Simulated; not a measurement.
# V_Ga-H1 in GaP (F-43m), charge 0

One charge state (0) of a complex in GaP (F-43m), run in a cell of 64 host atoms with 1 Ga taken out and 1 H put in.

Calculated with an electronic-structure code; plane-wave PAW DFT, PBE; relaxation and single points of a defect supercell.

## Step 1: Set-up

The cell holds 64 atoms: 31 Ga, 32 P and 1 H. Its edges and angles: a = 11.012 Å, b = 11.012 Å, c = 11.012 Å, α = 90.0°, β = 90.0°, γ = 90.0°. It derives from GaP (space group F-43m). Nearest the centre at fractional (0.500, 0.500, 0.500): H64 at 0.94 Å, P31 at 2.38 Å, P46 at 2.38 Å, P53 at 2.38 Å, P8 at 2.38 Å, Ga34 at 3.89 Å, Ga12 at 3.89 Å, Ga19 at 3.89 Å.

Screening for the image-charge correction: ε∞ = 10.63, ε0 = 12.86, from a response run on this crystal (DFPT, PBE) at that run's own cell.

The cell's shortest repeat is 11.0 Å.

## Step 2: Geometry, PBE

Random displacements of about 0.05 Å break the site symmetry at the start, so that the relaxation can reach a distorted minimum if there is one. Forces are taken at the zone centre alone.

File q0.relax_smeared/input.yaml:

```yaml
crystal:
  lattice:
    - [11.01196805, 0.0, 0.0]
    - [0.0, 0.0, -11.01196805]
    - [0.0, 11.01196805, 0.0]
  atoms:
    - { symbol: Ga, position: [0.0, 0.0, 0.0] }
    - { symbol: Ga, position: [0.0, 0.25, 0.25] }
    - { symbol: Ga, position: [0.25, 0.0, 0.25] }
    - { symbol: Ga, position: [0.25, 0.25, 0.0] }
    - { symbol: P, position: [0.125, 0.125, 0.375] }
    - { symbol: P, position: [0.125, 0.375, 0.125] }
    - { symbol: P, position: [0.375, 0.125, 0.125] }
    - { symbol: P, position: [0.375, 0.375, 0.375] }
    - { symbol: Ga, position: [0.0, 0.0, 0.5] }
    - { symbol: Ga, position: [0.0, 0.25, 0.75] }
    - { symbol: Ga, position: [0.25, 0.0, 0.75] }
    - { symbol: Ga, position: [0.25, 0.25, 0.5] }
    - { symbol: P, position: [0.125, 0.125, 0.875] }
    - { symbol: P, position: [0.125, 0.375, 0.625] }
    - { symbol: P, position: [0.375, 0.125, 0.625] }
    - { symbol: P, position: [0.375, 0.375, 0.875] }
    - { symbol: Ga, position: [0.0, 0.5, 0.0] }
    - { symbol: Ga, position: [0.0, 0.75, 0.25] }
    - { symbol: Ga, position: [0.25, 0.5, 0.25] }
    - { symbol: Ga, position: [0.25, 0.75, 0.0] }
    - { symbol: P, position: [0.125, 0.625, 0.375] }
    - { symbol: P, position: [0.125, 0.875, 0.125] }
    - { symbol: P, position: [0.375, 0.625, 0.125] }
    - { symbol: P, position: [0.375, 0.875, 0.375] }
    - { symbol: Ga, position: [0.0, 0.5, 0.5] }
    - { symbol: Ga, position: [0.0, 0.75, 0.75] }
    - { symbol: Ga, position: [0.25, 0.5, 0.75] }
    - { symbol: Ga, position: [0.25, 0.75, 0.5] }
    - { symbol: P, position: [0.125, 0.625, 0.875] }
    - { symbol: P, position: [0.125, 0.875, 0.625] }
    - { symbol: P, position: [0.375, 0.625, 0.625] }
    - { symbol: P, position: [0.375, 0.875, 0.875] }
    - { symbol: Ga, position: [0.5, 0.0, 0.0] }
    - { symbol: Ga, position: [0.5, 0.25, 0.25] }
    - { symbol: Ga, position: [0.75, 0.0, 0.25] }
    - { symbol: Ga, position: [0.75, 0.25, 0.0] }
    - { symbol: P, position: [0.625, 0.125, 0.375] }
    - { symbol: P, position: [0.625, 0.375, 0.125] }
    - { symbol: P, position: [0.875, 0.125, 0.125] }
    - { symbol: P, position: [0.875, 0.375, 0.375] }
    - { symbol: Ga, position: [0.5, 0.0, 0.5] }
    - { symbol: Ga, position: [0.5, 0.25, 0.75] }
    - { symbol: Ga, position: [0.75, 0.0, 0.75] }
    - { symbol: Ga, position: [0.75, 0.25, 0.5] }
    - { symbol: P, position: [0.625, 0.125, 0.875] }
    - { symbol: P, position: [0.625, 0.375, 0.625] }
    - { symbol: P, position: [0.875, 0.125, 0.625] }
    - { symbol: P, position: [0.875, 0.375, 0.875] }
    - { symbol: Ga, position: [0.5, 0.5, 0.0] }
    - { symbol: Ga, position: [0.5, 0.75, 0.25] }
    - { symbol: Ga, position: [0.75, 0.5, 0.25] }
    - { symbol: Ga, position: [0.75, 0.75, 0.0] }
    - { symbol: P, position: [0.625, 0.625, 0.375] }
    - { symbol: P, position: [0.625, 0.875, 0.125] }
    - { symbol: P, position: [0.875, 0.625, 0.125] }
    - { symbol: P, position: [0.875, 0.875, 0.375] }
    - { symbol: Ga, position: [0.5, 0.75, 0.75] }
    - { symbol: Ga, position: [0.75, 0.5, 0.75] }
    - { symbol: Ga, position: [0.75, 0.75, 0.5] }
    - { symbol: P, position: [0.625, 0.625, 0.875] }
    - { symbol: P, position: [0.625, 0.875, 0.625] }
    - { symbol: P, position: [0.875, 0.625, 0.625] }
    - { symbol: P, position: [0.875, 0.875, 0.875] }
    - { symbol: H, position: [0.450904, 0.450904, 0.450904] }
  host:
    repeats: [2, 2, 2]
    atoms:
      - { symbol: Ga, position: [0.0, 0.0, 0.0] }
      - { symbol: Ga, position: [0.0, 0.5, 0.5] }
      # ... 6 more atoms of the perfect host
basis:
  ecutwfc: 420
  xc_grid: 2
hamiltonian:
  xc: pbe
kpoints:
  mp_grid: { grid: [1, 1, 1] }
scf:
  occupations: { method: fermi_dirac, width: 0.01 }
  max_iter: 80
output:
  forces: true
  charged_corrections:
    epsilon: 10.63
    static_epsilon: 12.86
    defect_position: [0.5, 0.5, 0.5]
relax:
  f_tol: 0.01
  max_steps: 80
  random_displacement: { amplitude: 0.05, seed: 4444 }
checkpoint:
  write: "../q0.relax_smeared.run"
  compress: false
  write_wavefunctions: true
  write_every: 100000
```

Launch:

```bash
$ dft run input.yaml --threads 4 --pin off --max-ram 7536MiB --backend cpu --events-out ev --progress --plain --runs-dir out
```

Numbers of over 12 decimals in the logs are rounded to 6 here.

Log:

```text
[... repeated set-up lines and file paths are left out, and long positions are rounded to six places ...]
Engine: dft, aarch64-unknown-linux-gnu
Pseudopotentials: kind: paw
Pseudopotential: Ga, paw, valence charge 13, recommended cutoff 420 eV (normal), Ga.paw
Pseudopotential: P, paw, valence charge 5, recommended cutoff 420 eV (normal), P.paw
Pseudopotential: H, paw, valence charge 1, recommended cutoff 420 eV (normal), H.paw
Functional definition: PBE
  parameter kappa = 0.804
  parameter beta = 0.066725
  exchange = pbe_x(kappa = kappa, mu = beta*pi^2/3)
  correlation = pbe_c(beta = beta)
Crystal: 64 atoms, lattice volume = 1335.349 Å³
Basis set: ecut = 420 eV, 26001 PW (Γ), exchange–correlation on 150×150×150 points (8 copies of the dense FFT grid, shifted against one another)
Bands: 346, of which v1, the nominal top of the filled ones, is band 282 counted from 1 (281 counted from 0)
Symmetry: 1 space group operations
k-points: 1
Non-local potential: Ga, projectors of the file, l = 0: 2, l = 1: 2, l = 2: 3, l = 3: 1
Non-local potential: P, projectors of the file, l = 0: 2, l = 1: 2, l = 2: 2
Non-local potential: H, projectors of the file, l = 0: 2, l = 1: 1
PAW form: soft (Blöchl's): semilocal exchange-correlation on the pseudo side does not see the compensation charge
PAW one-centre angular grid: Ga, 590 points (default); XC on 64 Gauss nodes
PAW one-centre angular grid: P, 110 points (default); XC on 64 Gauss nodes
PAW one-centre angular grid: H, 110 points (default); XC on 64 Gauss nodes
Initial density: superposition of atomic densities (neutral atoms: chi_scale 0, normalization atom), corrected by the library's trained network
Initial wavefunctions: pseudopotential atomic-orbital guess
Functional: x = pbe(κ = 0.804, μ = 0.219515), c = pbe(β = 0.066725)
SCF iter   1: F=—  HF=-141490.223945 eV  |F-HF|=—  |Δ(HF+E_count)|=         —  Δρ=3.80e-3  dr2=7.48e-1  ethr=1.77e-3  ⟨swp⟩=8.0  Hψ=1442  notcnv=0  defer=9
preconditioner: auto → LDOS  [metal: Δε(μ)=0.015 eV  Ē_g=13.765 eV  σ=0.010 eV  W_gap=0.36  n_scr=304 (ndim 8)  ℏωp=24.1 eV  f_vac=0.016  D(μ)=86.86/eV (n_scr^D=924)  β→1.0]
SCF iter   2: F=—  HF=-141490.128814 eV  |F-HF|=—  |Δ(HF+E_count)|=   9.51e-2  Δρ=2.77e-3  dr2=4.58e-1  ethr=1.33e-4  ⟨swp⟩=2.0  Hψ=480  notcnv=0  defer=52
SCF iter   3: F=—  HF=-141490.118459 eV  |F-HF|=—  |Δ(HF+E_count)|=   1.04e-2  Δρ=2.63e-3  dr2=3.66e-1  ethr=8.12e-5  ⟨swp⟩=2.0  Hψ=565  notcnv=0  defer=52
SCF iter   4: F=—  HF=-141490.092141 eV  |F-HF|=—  |Δ(HF+E_count)|=   2.63e-2  Δρ=1.96e-3  dr2=2.36e-1  ethr=6.50e-5  ⟨swp⟩=3.0  Hψ=588  notcnv=0  defer=52
SCF iter   5: F=—  HF=-141490.079876 eV  |F-HF|=—  |Δ(HF+E_count)|=   1.23e-2  Δρ=1.60e-3  dr2=1.41e-1  ethr=4.18e-5  ⟨swp⟩=2.0  Hψ=305  notcnv=0  defer=52
SCF iter   6: F=—  HF=-141490.072906 eV  |F-HF|=—  |Δ(HF+E_count)|=   6.97e-3  Δρ=1.31e-3  dr2=9.03e-2  ethr=2.49e-5  ⟨swp⟩=3.0  Hψ=309  notcnv=0  defer=52
SCF iter   7: F=—  HF=-141490.067492 eV  |F-HF|=—  |Δ(HF+E_count)|=   5.41e-3  Δρ=9.55e-4  dr2=4.58e-2  ethr=1.60e-5  ⟨swp⟩=3.0  Hψ=317  notcnv=0  defer=52
SCF iter   8: F=—  HF=-141490.064718 eV  |F-HF|=—  |Δ(HF+E_count)|=   2.77e-3  Δρ=6.86e-4  dr2=2.41e-2  ethr=8.11e-6  ⟨swp⟩=3.0  Hψ=449  notcnv=0  defer=52
SCF iter   9: F=—  HF=-141490.062974 eV  |F-HF|=—  |Δ(HF+E_count)|=   1.74e-3  Δρ=5.03e-4  dr2=1.18e-2  ethr=4.27e-6  ⟨swp⟩=3.0  Hψ=587  notcnv=0  defer=52
SCF iter  10: F=—  HF=-141490.061529 eV  |F-HF|=—  |Δ(HF+E_count)|=   1.44e-3  Δρ=3.65e-4  dr2=5.42e-3  ethr=2.09e-6  ⟨swp⟩=2.0  Hψ=449  notcnv=0  defer=52
SCF iter  11: F=—  HF=-141490.060729 eV  |F-HF|=—  |Δ(HF+E_count)|=   8.00e-4  Δρ=2.42e-4  dr2=2.35e-3  ethr=9.61e-7  ⟨swp⟩=2.0  Hψ=487  notcnv=0  defer=52
SCF iter  12: F=—  HF=-141490.059765 eV  |F-HF|=—  |Δ(HF+E_count)|=   9.64e-4  Δρ=1.50e-4  dr2=9.06e-4  ethr=4.16e-7  ⟨swp⟩=2.0  Hψ=418  notcnv=0  defer=52
SCF iter  13: F=—  HF=-141490.059677 eV  |F-HF|=—  |Δ(HF+E_count)|=   8.83e-5  Δρ=1.02e-4  dr2=4.11e-4  ethr=1.61e-7  ⟨swp⟩=2.0  Hψ=552  notcnv=0  defer=52
SCF iter  14: F=—  HF=-141490.059619 eV  |F-HF|=—  |Δ(HF+E_count)|=   5.82e-5  Δρ=6.99e-5  dr2=2.11e-4  ethr=7.29e-8  ⟨swp⟩=2.0  Hψ=566  notcnv=0  defer=52
SCF iter  15: F=—  HF=-141490.059606 eV  |F-HF|=—  |Δ(HF+E_count)|=   1.29e-5  Δρ=4.76e-5  dr2=9.37e-5  ethr=3.74e-8  ⟨swp⟩=2.0  Hψ=553  notcnv=0  defer=52
SCF iter  16: F=—  HF=-141490.059596 eV  |F-HF|=—  |Δ(HF+E_count)|=   1.01e-5  Δρ=3.42e-5  dr2=4.98e-5  ethr=1.66e-8  ⟨swp⟩=2.0  Hψ=553  notcnv=0  defer=52
SCF iter  17: F=—  HF=-141490.059591 eV  |F-HF|=—  |Δ(HF+E_count)|=   4.72e-6  Δρ=2.64e-5  dr2=3.11e-5  ethr=8.83e-9  ⟨swp⟩=2.0  Hψ=475  notcnv=0  defer=52
SCF iter  18: F=—  HF=-141490.059588 eV  |F-HF|=—  |Δ(HF+E_count)|=   2.62e-6  Δρ=1.99e-5  dr2=1.91e-5  ethr=5.52e-9  ⟨swp⟩=2.0  Hψ=435  notcnv=0  defer=52
SCF iter  19: F=—  HF=-141490.059587 eV  |F-HF|=—  |Δ(HF+E_count)|=   1.43e-6  Δρ=1.51e-5  dr2=1.32e-5  ethr=3.39e-9  ⟨swp⟩=3.0  Hψ=577  notcnv=0  defer=52
SCF iter  20: F=—  HF=-141490.059587 eV  |F-HF|=—  |Δ(HF+E_count)|=   4.68e-7  Δρ=1.28e-5  dr2=9.80e-6  ethr=2.34e-9  ⟨swp⟩=2.0  Hψ=295  notcnv=0  defer=52
SCF iter  21: F=—  HF=-141490.059586 eV  |F-HF|=—  |Δ(HF+E_count)|=   6.63e-7  Δρ=1.05e-5  dr2=6.29e-6  ethr=1.74e-9  ⟨swp⟩=2.0  Hψ=309  notcnv=0  defer=52
SCF iter  22: F=—  HF=-141490.059586 eV  |F-HF|=—  |Δ(HF+E_count)|=   2.74e-7  Δρ=9.00e-6  dr2=4.21e-6  ethr=1.11e-9  ⟨swp⟩=1.0  Hψ=294  notcnv=0  defer=52
SCF iter  23: F=-141490.059583 eV  HF=-141490.059585 eV  |F-HF|=2.11e-6  |Δ(HF+E_count)|=   2.70e-7  Δρ=7.19e-6  dr2=2.47e-6  ethr=4.43e-10  ⟨swp⟩=2.0  Hψ=1199  notcnv=0
SCF 1 converged in 23 iterations: F = -141490.059583 eV  dr2 = 2.47e-6
  greatest PAW one-centre occupation: 0.994 electrons in one spin orbital (limit 2), on the Ga atom at site 27 (counted from 0), in its partial waves of l = 2
relax step   1: F+E_penalty+E_count = -141490.05958327 eV  Δ(F+E_penalty+E_count) = +0.000e0 eV  max|allowed force component| = 9.380e-1 eV/Å  Δτ_max = 0.0000 Å  (23 SCF iters, dr2 threshold 2.50e-6 eV, accepted)
[... the SCF cycles and remarks between the steps are left out from here to the last step ...]
relax step   2: F+E_penalty+E_count = -141490.90215200 eV  Δ(F+E_penalty+E_count) = -8.426e-1 eV  max|allowed force component| = 3.071e-1 eV/Å  Δτ_max = 0.1946 Å  (15 SCF iters, dr2 threshold 5.50e-5 eV, accepted)
relax step   3: F+E_penalty+E_count = -141491.00440932 eV  Δ(F+E_penalty+E_count) = -1.023e-1 eV  max|allowed force component| = 1.276e-1 eV/Å  Δτ_max = 0.0464 Å  (15 SCF iters, dr2 threshold 5.89e-6 eV, accepted)
relax step   4: F+E_penalty+E_count = -141491.00740472 eV  Δ(F+E_penalty+E_count) = -2.995e-3 eV  max|allowed force component| = 2.766e-2 eV/Å  Δτ_max = 0.0190 Å  (13 SCF iters, dr2 threshold 1.75e-6 eV, accepted)
SCF iter   1: F=—  HF=-141491.008598 eV  |F-HF|=—  |Δ(HF+E_count)|=         —  Δρ=2.99e-4  dr2=2.30e-3  ethr=2.26e-6  ⟨swp⟩=5.0  Hψ=711  notcnv=0  defer=52
SCF iter   2: F=—  HF=-141491.008561 eV  |F-HF|=—  |Δ(HF+E_count)|=   3.75e-5  Δρ=1.31e-4  dr2=5.31e-4  ethr=4.08e-7  ⟨swp⟩=2.0  Hψ=470  notcnv=0  defer=52
SCF iter   3: F=—  HF=-141491.008473 eV  |F-HF|=—  |Δ(HF+E_count)|=   8.82e-5  Δρ=1.44e-4  dr2=8.66e-4  ethr=9.42e-8  ⟨swp⟩=2.0  Hψ=477  notcnv=0  defer=52
SCF iter   4: F=—  HF=-141491.008426 eV  |F-HF|=—  |Δ(HF+E_count)|=   4.69e-5  Δρ=8.59e-5  dr2=3.71e-4  ethr=9.42e-8  ⟨swp⟩=1.0  Hψ=294  notcnv=0  defer=52
SCF iter   5: F=—  HF=-141491.008488 eV  |F-HF|=—  |Δ(HF+E_count)|=   6.27e-5  Δρ=4.69e-5  dr2=7.44e-5  ethr=6.57e-8  ⟨swp⟩=2.0  Hψ=476  notcnv=0  defer=52
SCF iter   6: F=—  HF=-141491.007705 eV  |F-HF|=—  |Δ(HF+E_count)|=   7.83e-4  Δρ=2.34e-5  dr2=2.25e-5  ethr=1.32e-8  ⟨swp⟩=2.0  Hψ=350  notcnv=0  defer=52
SCF iter   7: F=—  HF=-141491.007705 eV  |F-HF|=—  |Δ(HF+E_count)|=  4.07e-10  Δρ=1.78e-5  dr2=1.29e-5  ethr=3.99e-9  ⟨swp⟩=2.0  Hψ=305  notcnv=0  defer=52
SCF iter   8: F=—  HF=-141491.007704 eV  |F-HF|=—  |Δ(HF+E_count)|=   7.35e-7  Δρ=1.40e-5  dr2=8.64e-6  ethr=2.29e-9  ⟨swp⟩=2.0  Hψ=301  notcnv=0  defer=52
SCF iter   9: F=—  HF=-141491.007704 eV  |F-HF|=—  |Δ(HF+E_count)|=   8.47e-7  Δρ=1.04e-5  dr2=4.23e-6  ethr=1.53e-9  ⟨swp⟩=2.0  Hψ=363  notcnv=0  defer=52
SCF iter  10: F=—  HF=-141491.007703 eV  |F-HF|=—  |Δ(HF+E_count)|=   3.98e-7  Δρ=6.83e-6  dr2=1.93e-6  ethr=7.51e-10  ⟨swp⟩=2.0  Hψ=564  notcnv=0  defer=52
SCF iter  11: F=—  HF=-141491.007703 eV  |F-HF|=—  |Δ(HF+E_count)|=   1.49e-7  Δρ=4.85e-6  dr2=1.10e-6  ethr=3.42e-10  ⟨swp⟩=2.0  Hψ=554  notcnv=0  defer=52
SCF iter  12: F=—  HF=-141491.007703 eV  |F-HF|=—  |Δ(HF+E_count)|=   1.04e-7  Δρ=3.37e-6  dr2=5.80e-7  ethr=1.95e-10  ⟨swp⟩=2.0  Hψ=553  notcnv=0  defer=52
SCF iter  13: F=—  HF=-141491.007703 eV  |F-HF|=—  |Δ(HF+E_count)|=   5.87e-8  Δρ=2.37e-6  dr2=2.91e-7  ethr=1.03e-10  ⟨swp⟩=2.0  Hψ=331  notcnv=0  defer=52
SCF iter  14: F=—  HF=-141491.007703 eV  |F-HF|=—  |Δ(HF+E_count)|=   3.43e-8  Δρ=1.62e-6  dr2=1.15e-7  ethr=5.16e-11  ⟨swp⟩=2.0  Hψ=553  notcnv=0  defer=52
SCF iter  15: F=-141491.007703 eV  HF=-141491.007703 eV  |F-HF|=5.50e-8  |Δ(HF+E_count)|=   4.83e-9  Δρ=1.19e-6  dr2=6.24e-8  ethr=1.77e-11  ⟨swp⟩=4.0  Hψ=1176  notcnv=0
SCF 5 converged in 15 iterations: F = -141491.007703 eV  dr2 = 6.24e-8
relax step   5: F+E_penalty+E_count = -141491.00770276 eV  Δ(F+E_penalty+E_count) = -2.980e-4 eV  max|allowed force component| = 6.149e-3 eV/Å  Δτ_max = 0.0047 Å  (15 SCF iters, accepted)
NSCF: frozen V_eff on 1 k-points
the band table was solved once a step of the walk had ended and its energy, with any forces and stress, was formed, with the checks that follow a solve (1398 applications of the Hamiltonian). They found nothing against the state; [...]
SCF converged after 15 iterations
Free energy (F): -141491.007703 eV
Harris-Foulkes:  -141491.007703 eV  (|F-HF|=5.50e-8)
Internal energy: -141490.979987 eV  (E = F + TS)
E sigma→0 (E₀):  -141490.993845 eV
Entropy (-TS):   -0.027716 eV (-0.433 meV/atom)
Fermi energy:    6.781134 eV
--- Per-component energies (eV) ---
  E_band       = -2064.227992
  E_kinetic    = 5836.150268
  E_local      = -69997.855804  (includes V_loc(G=0)·N_el)
  E_nonlocal   = 14265.543051
  E_hartree    = 32297.954638
  E_xc         = -4105.805775
  E_vxc        = -3737.630903  (∫ρ·V_xc dr)
  E_paw        = -79895.424806  (= ΣΔE_a)
  E_vpaw       = -13026.341004  (= ΣTr[D̂ρ^β])
  E_aug_tail   = -0.004021  (compensation charges beyond the density's cutoff)
  E_ewald      = -39891.537538
  E_smearing   = -0.027716  (= −TS)
  E_closure    = -0.000000  (closes the sum)
  Σ components = -141491.007703   (vs F -141491.007703, Δ=0.00e0)
--- Forces (eV/Å), atoms counted from 1 ---
  atom   1  Ga    -0.00186218     0.00111489    -0.00026767
  atom   2  Ga    -0.00055770     0.00167782     0.00002657
  [... 5 atoms left out ...]
  atom   8  P     -0.00456453    -0.00486588     0.00342626
  [... 18 atoms left out ...]
  atom  27  Ga    -0.00081190     0.00036011     0.00361675
  atom  28  Ga    -0.00081265    -0.00040087    -0.00167323
  [... 2 atoms left out ...]
  atom  31  P     -0.00204432    -0.00184868    -0.00207069
  [... 2 atoms left out ...]
  atom  34  Ga     0.00321996     0.00286341    -0.00177928
  [... 7 atoms left out ...]
  atom  42  Ga     0.00500597     0.00055333    -0.00003997
  [... 1 atom left out ...]
  atom  44  Ga     0.00168962     0.00608835    -0.00008392
  [... 1 atom left out ...]
  atom  46  P     -0.00116158    -0.00369414     0.00148931
  [... 6 atoms left out ...]
  atom  53  P     -0.00129199    -0.00198680    -0.00025654
  [... 10 atoms left out ...]
  atom  64  H     -0.00066552    -0.00010626     0.00071683
  max |Σ_I F_I| component: 4.01e-5 eV/Å
--- Band table (eV) ---
  k-point 0: bands = ["-8.1393", "-8.1393", "-8.1297", "-8.1246", [... 338 left out ...] "12.1429", "12.1439", "12.1541", "12.1546"]
--- Relaxed structure (5 steps of the walk, 5 accepted, 0 SCFs on fresh bases) ---
  F+E_penalty+E_count = -141491.00770276 eV   max|allowed force component| = 6.149e-3 eV/Å
  atoms:
    - { symbol: Ga, position: [-1.961619666504856e-6, 0.000270, -0.000209] }
    - { symbol: Ga, position: [-0.000782, 0.250943, 0.250476] }
    [... 5 atoms left out ...]
    - { symbol: P, position: [0.365774, 0.366028, 0.365562] }
    [... 18 atoms left out ...]
    - { symbol: Ga, position: [0.254240, 0.504058, 0.747308] }
    - { symbol: Ga, position: [0.254386, 0.747593, 0.503489] }
    [... 2 atoms left out ...]
    - { symbol: P, position: [0.381213, 0.620666, 0.620434] }
    [... 2 atoms left out ...]
    - { symbol: Ga, position: [0.503190, 0.247396, 0.246911] }
    [... 7 atoms left out ...]
    - { symbol: Ga, position: [0.503438, 0.254599, 0.747306] }
    [... 1 atom left out ...]
    - { symbol: Ga, position: [0.747475, 0.254599, 0.503311] }
    [... 1 atom left out ...]
    - { symbol: P, position: [0.620783, 0.381258, 0.620654] }
    [... 6 atoms left out ...]
    - { symbol: P, position: [0.620612, 0.620731, 0.380972] }
    [... 10 atoms left out ...]
    - { symbol: H, position: [0.440101, 0.440453, 0.439862] }
```

Run time: 2 min. Hardware: 4 threads of Arm Neoverse V1, shared host; peak memory 1.6 GiB.

The steps of the relaxation:

| step | energy less that of the first step (eV) | largest force component (eV/Å) |
| --- | --- | --- |
| 1 | 0.0000 | 0.9380 |
| 2 | -0.8426 | 0.3071 |
| 3 | -0.9448 | 0.1276 |
| 4 | -0.9478 | 0.0277 |
| 5 | -0.9481 | 0.0061 |

The atoms that moved most (Å, from the sites as typed, ahead of the random displacement, the mean shift of all atoms taken out):

| atom | dx | dy | dz | length |
| --- | --- | --- | --- | --- |
| H64 | -0.118 | -0.118 | 0.117 | 0.204 |
| P8 | -0.100 | -0.101 | 0.100 | 0.174 |
| P31 | 0.070 | -0.047 | 0.049 | 0.097 |
| P53 | -0.047 | 0.069 | 0.049 | 0.097 |
| P46 | -0.045 | -0.045 | -0.067 | 0.092 |
| Ga28 | 0.050 | 0.042 | 0.028 | 0.071 |
| Ga50 | 0.042 | 0.049 | 0.027 | 0.070 |
| Ga27 | 0.048 | -0.026 | -0.043 | 0.070 |

The largest force component ends at 0.0061 eV/Å, within the tolerance of 0.01 eV/Å. The energy fell by 0.95 eV, counted from the randomly displaced start.

Neighbours of the ideal centre at the end:

| atom | distance (Å) |
| --- | --- |
| H64 | 1.142 |
| P31 | 2.288 |
| P46 | 2.290 |
| P53 | 2.291 |
| P8 | 2.560 |
| Ga42 | 3.837 |
| Ga44 | 3.838 |
| Ga27 | 3.840 |
| Ga28 | 3.841 |
| Ga58 | 3.842 |
| Ga57 | 3.842 |
| Ga51 | 3.843 |
| Ga50 | 3.843 |
| Ga59 | 3.844 |

Neighbours of the added atoms: H64: P8 1.42, P31 2.88, P53 2.88 Å.

[end of part 1 of 2]

[Logs are printed without paths, hosts, clocks, repeated set-up lines and the standing remarks that a program may print on its own settings, such as how far it seeks lower states.]

[Hosts, paths, dates, database ids (printed as entryN), source tags and the programs' standing remarks are cut or masked in the printed files.]

[A defect's name tells the site on which it was built; relaxed atoms can leave that site.]

[For some hosts the program warned that the k-mesh of the response run may be too coarse for force constants and the static dielectric constant; such warnings are not shown here.]
